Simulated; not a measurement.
# Cost against accuracy in the optics of Te2W (model structure)

Settings are changed, step by step, from a base run on Te2W (model structure). The structure is a model built here, which may or may not match a known phase.

Method: DFT, PBE, plane-wave PAW, default files, scalar-relativistic, independent-particle optical response without local fields.

This is a report of a sequence of runs, with most program output left out.

## Step 1: The structure

The cell holds 3 atoms: 1 W and 2 Te. Its edges and angles: a = 3.577 Å, b = 6.196 Å, c = 31.131 Å, α = 90.0°, β = 90.0°, γ = 30.0°. All Mo replaced by W in a single layer of Te2Mo. Vacuum lies along c. The height across the vacuum is the one that the program set for its solve, not the one typed.

Structure file:

```cif
data_structure
_symmetry_space_group_name_H-M 'P 1'
_symmetry_Int_Tables_number 1
_cell_length_a 3.5771
_cell_length_b 6.1957
_cell_length_c 31.1311
_cell_angle_alpha 90.000
_cell_angle_beta 90.000
_cell_angle_gamma 30.000
_cell_volume 344.98
loop_
_atom_site_label
_atom_site_type_symbol
_atom_site_fract_x
_atom_site_fract_y
_atom_site_fract_z
_atom_site_occupancy
W1 W 0.00000 0.66667 0.31488 1
Te2 Te 0.00000 0.00000 0.37375 1
Te3 Te 0.00000 0.00000 0.25601 1
```

## Step 2: Relaxation

The structure was built or cut out here, so it is relaxed before any spectrum is computed.

This step: DFT, PBE, plane-wave PAW, default files, scalar-relativistic, relaxation.

File input.yaml:

```yaml
crystal:
  lattice:
    - [3.5771094, 0.0, 0.0]
    - [5.36566409, 3.09786761, 0.0]
    - [0.0, 0.0, 19.6051888]
  atoms:
    - { symbol: W, position: [0.0, 0.66666667, 0.5] }
    - { symbol: Te, position: [0.0, 0.0, 0.5934843] }
    - { symbol: Te, position: [0.0, 0.0, 0.4065157] }
  periodic: [true, true, false]
kpoints:
  mp_grid: { grid: [15, 15, 1] }
scf:
  occupations: { method: fermi_dirac, width: 0.05 }
hamiltonian:
  xc: pbe
  pseudopotentials: { kind: paw }
output:
  forces: true
  stress: true
relax:
  f_tol: 0.02
  max_steps: 50
  cell: {}
```

Command:

```bash
> dft run input.yaml --threads 4 --pin off --max-ram 8192MiB --backend cpu --events-out ev --progress --plain --runs-dir out
```

The job ended after 25 s (4 threads of Arm Neoverse V2, shared host; peak memory 0.76 GiB).

With the open boundary the program solves in a cell lengthened to 31.1 Å along the normal; volumes below are of that cell.

Relaxation path:

```csv
step,energy less that of the first step (eV),largest force component (eV/Å),volume (Å³)
1,0.0000,0.3613,344.98
2,0.0638,1.1024,342.27
3,-0.0117,0.0348,341.39
4,-0.0118,0.0015,341.33
5*,-0.0116,0.0016,341.33
```

Relaxation steps marked * repeat the geometry before them on a plane-wave basis chosen anew for their cell, so energy and pressure can jump there. Relaxation step 2 was tried and not accepted.

The run keeps the 12 symmetry operations that it works with, so distortions that break them were not tested.

```
cell as run  before  after  change
      a (Å)   3.577  3.558  -0.5 %
      b (Å)   6.196  6.163  -0.5 %
```

The atoms that moved most (Å, along periodic axes as changes of fractional coordinates times the final cell, across vacuum about the mean position):

| atom | dx | dy | dz | length |
| --- | --- | --- | --- | --- |
| Te2 | 0.000 | 0.000 | -0.019 | 0.019 |
| Te3 | 0.000 | 0.000 | 0.019 | 0.019 |

The relaxed structure:

```xyz
3
Lattice="3.5582 0.0000 0.0000 5.3373 3.0815 0.0000 0.0000 0.0000 31.1311" Properties=species:S:1:pos:R:3
W     3.5582    2.0543    9.8026
Te    0.0000    0.0000   11.6163
Te    0.0000    0.0000    7.9889
```

The relaxation ends with a largest force component of 0.0016 eV/Å.

## Step 3: Spectrum

The spectrum is a sum over vertical transitions between filled and empty bands at the fixed density, so many empty bands are needed.

This step: DFT, PBE, plane-wave PAW, default files, scalar-relativistic, independent-particle optical response without local fields.

File input.yaml:

```yaml
crystal:
  lattice:
    - [3.5581771728, 5.7e-09, 0.0]
    - [5.3372657542, 3.0814718314, 0.0]
    - [0.0, 0.0, 18.63]
  atoms:
    - { symbol: W, position: [0.0, 0.6666666667, 0.5] }
    - { symbol: Te, position: [0.0, 0.0, 0.5973538059] }
    - { symbol: Te, position: [0.0, 0.0, 0.4026461941] }
kpoints:
  mp_grid: { grid: [15, 15, 1] }
scf:
  occupations: { method: fixed }
hamiltonian:
  xc: pbe
  pseudopotentials: { kind: paw }
output:
  optics:
    e_range: [0, 10]
    de: 0.05
    sigma: 0.1
    nscf_kmesh: { grid: [27, 27, 1] }
    bands: { spectra_wanted_up_to: 10 }
```

It took 52 s on 4 threads; peak memory 1.6 GiB; 3.4 min of CPU time.

Numbers from this step:

- static polarisability along x: 10.24 Å
- onset (0.5 % absorbance, or the direct gap if higher): 1.062 eV
- strongest absorbance peak: 3.697 eV
- peak absorbance: 24.05 %
- least direct gap on the mesh: 1.062 eV
- bands summed: 50
- spectra valid up to: 13.32 eV
- program's estimate of the k-sum error in Im epsilon: 0.77 %
- electrons in the f-sum: 23.91

The absorbance of the free sheet, E ∥ x or y by photon energy; read off at these points:

```
photon energy (eV)  absorbance of the free sheet, E ∥ x or y (%)
             0.750                                             0
             1.000                                         0.745
             1.250                                          3.82
             1.500                                          3.68
             1.750                                          5.31
             2.000                                          16.6
             2.250                                          13.7
             2.500                                          12.1
             2.750                                          8.06
             3.000                                          17.0
             3.250                                          21.9
             3.500                                          22.1
             3.700                                          24.0
             3.750                                          23.5
             4.000                                          22.4
             4.250                                          16.9
             4.500                                          14.5
             4.750                                          16.9
             5.000                                          14.9
             5.250                                          21.2
             5.350                                          23.6
             5.500                                          19.7
             5.750                                          11.3
             6.000                                          7.10
             6.250                                          7.44
             6.500                                          8.87
             6.750                                          10.8
             7.000                                          9.52
             7.250                                          8.29
             7.500                                          8.74
             7.750                                          9.88
             8.000                                          12.3
             8.250                                          16.5
             8.500                                          17.1
             8.550                                          17.9
             8.750                                          15.0
             9.000                                          16.3
             9.250                                          14.1
             9.500                                          12.2
             9.750                                          11.8
            10.000                                          9.97
```

## Step 4: Open boundary along the normal

A sheet's results per area should not hang on the cell's height; this step tests that.

Changes to input.yaml since step 3:

```diff
@@ -9,2 +9,3 @@
     - { symbol: Te, position: [0.0, 0.0, 0.4026461941] }
+  periodic: [true, true, false]
 kpoints:
```

It took 1.8 min on 4 threads; peak memory 2.4 GiB; 6.9 min of CPU time.

Numbers from this step:

```
bands summed                                        : 57
spectra valid up to                                 : 13.69 eV
program's estimate of the k-sum error in Im epsilon : 0.74 %
electrons in the f-sum                              : 24.17
```

The absorbance of the free sheet has structure finer than the step of the table below, so its rows give means over 0.5 eV, whole bins alone (the curve runs from 0 to 10 eV). Peaks (eV: height): base run 2.00: 16.6, 3.70: 24.0, 5.35: 23.6, 8.55: 17.9; open boundary along the normal 2.00: 16.6, 3.70: 24.0, 5.35: 23.6, 8.95: 16.4.

The runs together. Table of absorbance of the free sheet by photon energy; means over each step:

| photon energy (eV) | base run (%) | open boundary along the normal (%) |
| --- | --- | --- |
| 0.5 | 0 | 0 |
| 1.0 | 1.48 | 1.48 |
| 1.5 | 3.87 | 3.87 |
| 2.0 | 13.6 | 13.6 |
| 2.5 | 10.9 | 10.9 |
| 3.0 | 16.1 | 16.1 |
| 3.5 | 22.5 | 22.5 |
| 4.0 | 20.7 | 20.7 |
| 4.5 | 15.5 | 15.5 |
| 5.0 | 16.1 | 16.1 |
| 5.5 | 18.8 | 18.7 |
| 6.0 | 8.21 | 8.29 |
| 6.5 | 8.91 | 8.92 |
| 7.0 | 9.71 | 9.43 |
| 7.5 | 8.80 | 9.10 |
| 8.0 | 13.3 | 13.7 |
| 8.5 | 16.3 | 15.1 |
| 9.0 | 15.6 | 16.0 |
| 9.5 | 12.8 | 13.6 |

The static polarisability stays at 10.2 Å, the least direct gap stays at 1.06 eV, the onset stays at 1.06 eV and the strongest peak stays at 3.70 eV, at 2.1 times the base run's time.

## Step 5: Line width, 0.3 eV

Only the lines' width or shape changes, not the transitions.

Changes to input.yaml since step 4:

```diff
@@ -9,3 +9,2 @@
     - { symbol: Te, position: [0.0, 0.0, 0.4026461941] }
-  periodic: [true, true, false]
 kpoints:
@@ -21,3 +20,3 @@
     de: 0.05
-    sigma: 0.1
+    sigma: 0.3
     nscf_kmesh: { grid: [27, 27, 1] }
```

The job ended after 51 s (4 threads; peak memory 1.6 GiB; 3.3 min of CPU time).

Read-outs, printed or worked out from the files:

- static polarisability along x: 10.32 Å
- strongest absorbance peak: 3.654 eV
- peak absorbance: 22.56 %
- bands summed: 53
- spectra valid up to: 13.66 eV
- program's estimate of the k-sum error in Im epsilon: 0.26 %
- electrons in the f-sum: 24.51

The runs together. Absorbance of the free sheet against photon energy; read off at these points:

| photon energy (eV) | base run (%) | line width, 0.3 eV (%) |
| --- | --- | --- |
| 0.250 | 0 | 6.2e-5 |
| 0.500 | 0 | 0.00760 |
| 0.750 | 0 | 0.193 |
| 1.000 | 0.745 | 1.30 |
| 1.250 | 3.82 | 3.04 |
| 1.500 | 3.68 | 4.36 |
| 1.750 | 5.31 | 7.93 |
| 2.000 | 16.6 | 13.0 |
| 2.250 | 13.7 | 13.9 |
| 2.500 | 12.1 | 11.7 |
| 2.750 | 8.06 | 11.1 |
| 3.000 | 17.0 | 16.2 |
| 3.250 | 21.9 | 20.8 |
| 3.500 | 22.1 | 22.3 |
| 3.650 | 23.6 | 22.6 |
| 3.700 | 24.0 | 22.5 |
| 3.750 | 23.5 | 22.4 |
| 4.000 | 22.4 | 20.8 |
| 4.250 | 16.9 | 17.9 |
| 4.500 | 14.5 | 15.8 |
| 4.750 | 16.9 | 15.6 |
| 5.000 | 14.9 | 16.5 |
| 5.250 | 21.2 | 19.0 |
| 5.350 | 23.6 | 19.4 |
| 5.500 | 19.7 | 18.3 |
| 5.750 | 11.3 | 13.2 |
| 6.000 | 7.10 | 8.84 |
| 6.250 | 7.44 | 7.67 |
| 6.500 | 8.87 | 8.87 |
| 6.750 | 10.8 | 10.0 |
| 7.000 | 9.52 | 9.68 |
| 7.250 | 8.29 | 8.94 |
| 7.500 | 8.74 | 9.07 |
| 7.750 | 9.88 | 10.6 |
| 8.000 | 12.3 | 13.1 |
| 8.250 | 16.5 | 15.2 |
| 8.500 | 17.1 | 16.2 |
| 8.550 | 17.9 | 16.2 |
| 8.600 | 17.8 | 16.2 |
| 8.750 | 15.0 | 16.0 |
| 9.000 | 16.3 | 15.6 |
| 9.250 | 14.1 | 14.4 |
| 9.500 | 12.2 | 12.8 |
| 9.750 | 11.8 | 11.5 |
| 10.000 | 9.97 | 9.96 |

The static polarisability goes from 10.2 to 10.3 Å, the least direct gap stays at 1.06 eV, the onset stays at 1.06 eV and the strongest peak goes from 3.70 to 3.65 eV, at about the same cost.

## Step 6: One more variant

In this try the input is made faulty on purpose, to show what that does.

Changes to input.yaml since step 5:

```diff
@@ -13,2 +13,3 @@
   occupations: { method: fixed }
+  max_iter: 60
 hamiltonian:
@@ -20,3 +21,3 @@
     de: 0.05
-    sigma: 0.3
+    sigma: "100 fs"
     nscf_kmesh: { grid: [27, 27, 1] }
```

The job ended after 0.02 s (4 threads; peak memory 0.023 GiB).

The run ended with an error.

The program's message: “Error: YAML parse error: error: line 22 column 12: expected [energy], got [time] (`fs`)”

The change that led to it: output.optics.sigma = "100 fs".

The cure is to go back to the base run's input.

## Step 7: Settings drawn wide

A setting or two is moved away from the usual value to see whether the spectrum cares.

Changes to input.yaml since step 6:

```diff
@@ -12,4 +12,3 @@
 scf:
-  occupations: { method: fixed }
-  max_iter: 60
+  occupations: { method: tetrahedron_uncorrected }
 hamiltonian:
@@ -21,3 +20,3 @@
     de: 0.05
-    sigma: "100 fs"
+    sigma: 0.1
     nscf_kmesh: { grid: [27, 27, 1] }
```

Run time: 52 s. Hardware: 4 threads; peak memory 1.6 GiB.

This step gave:

- static polarisability along x: 10.24 Å
- strongest absorbance peak: 3.697 eV
- peak absorbance: 24.05 %
- bands summed: 50
- spectra valid up to: 13.32 eV
- program's estimate of the k-sum error in Im epsilon: 0.77 %
- electrons in the f-sum: 23.91

[end of part 1 of 2]

[Logs are printed without paths, hosts, clocks, repeated set-up lines and the standing remarks that a program may print on its own settings, such as how far it seeks lower states.]

[Hosts, paths, dates, database ids (printed as entryN), source tags and the programs' standing remarks are cut or masked in the printed files.]
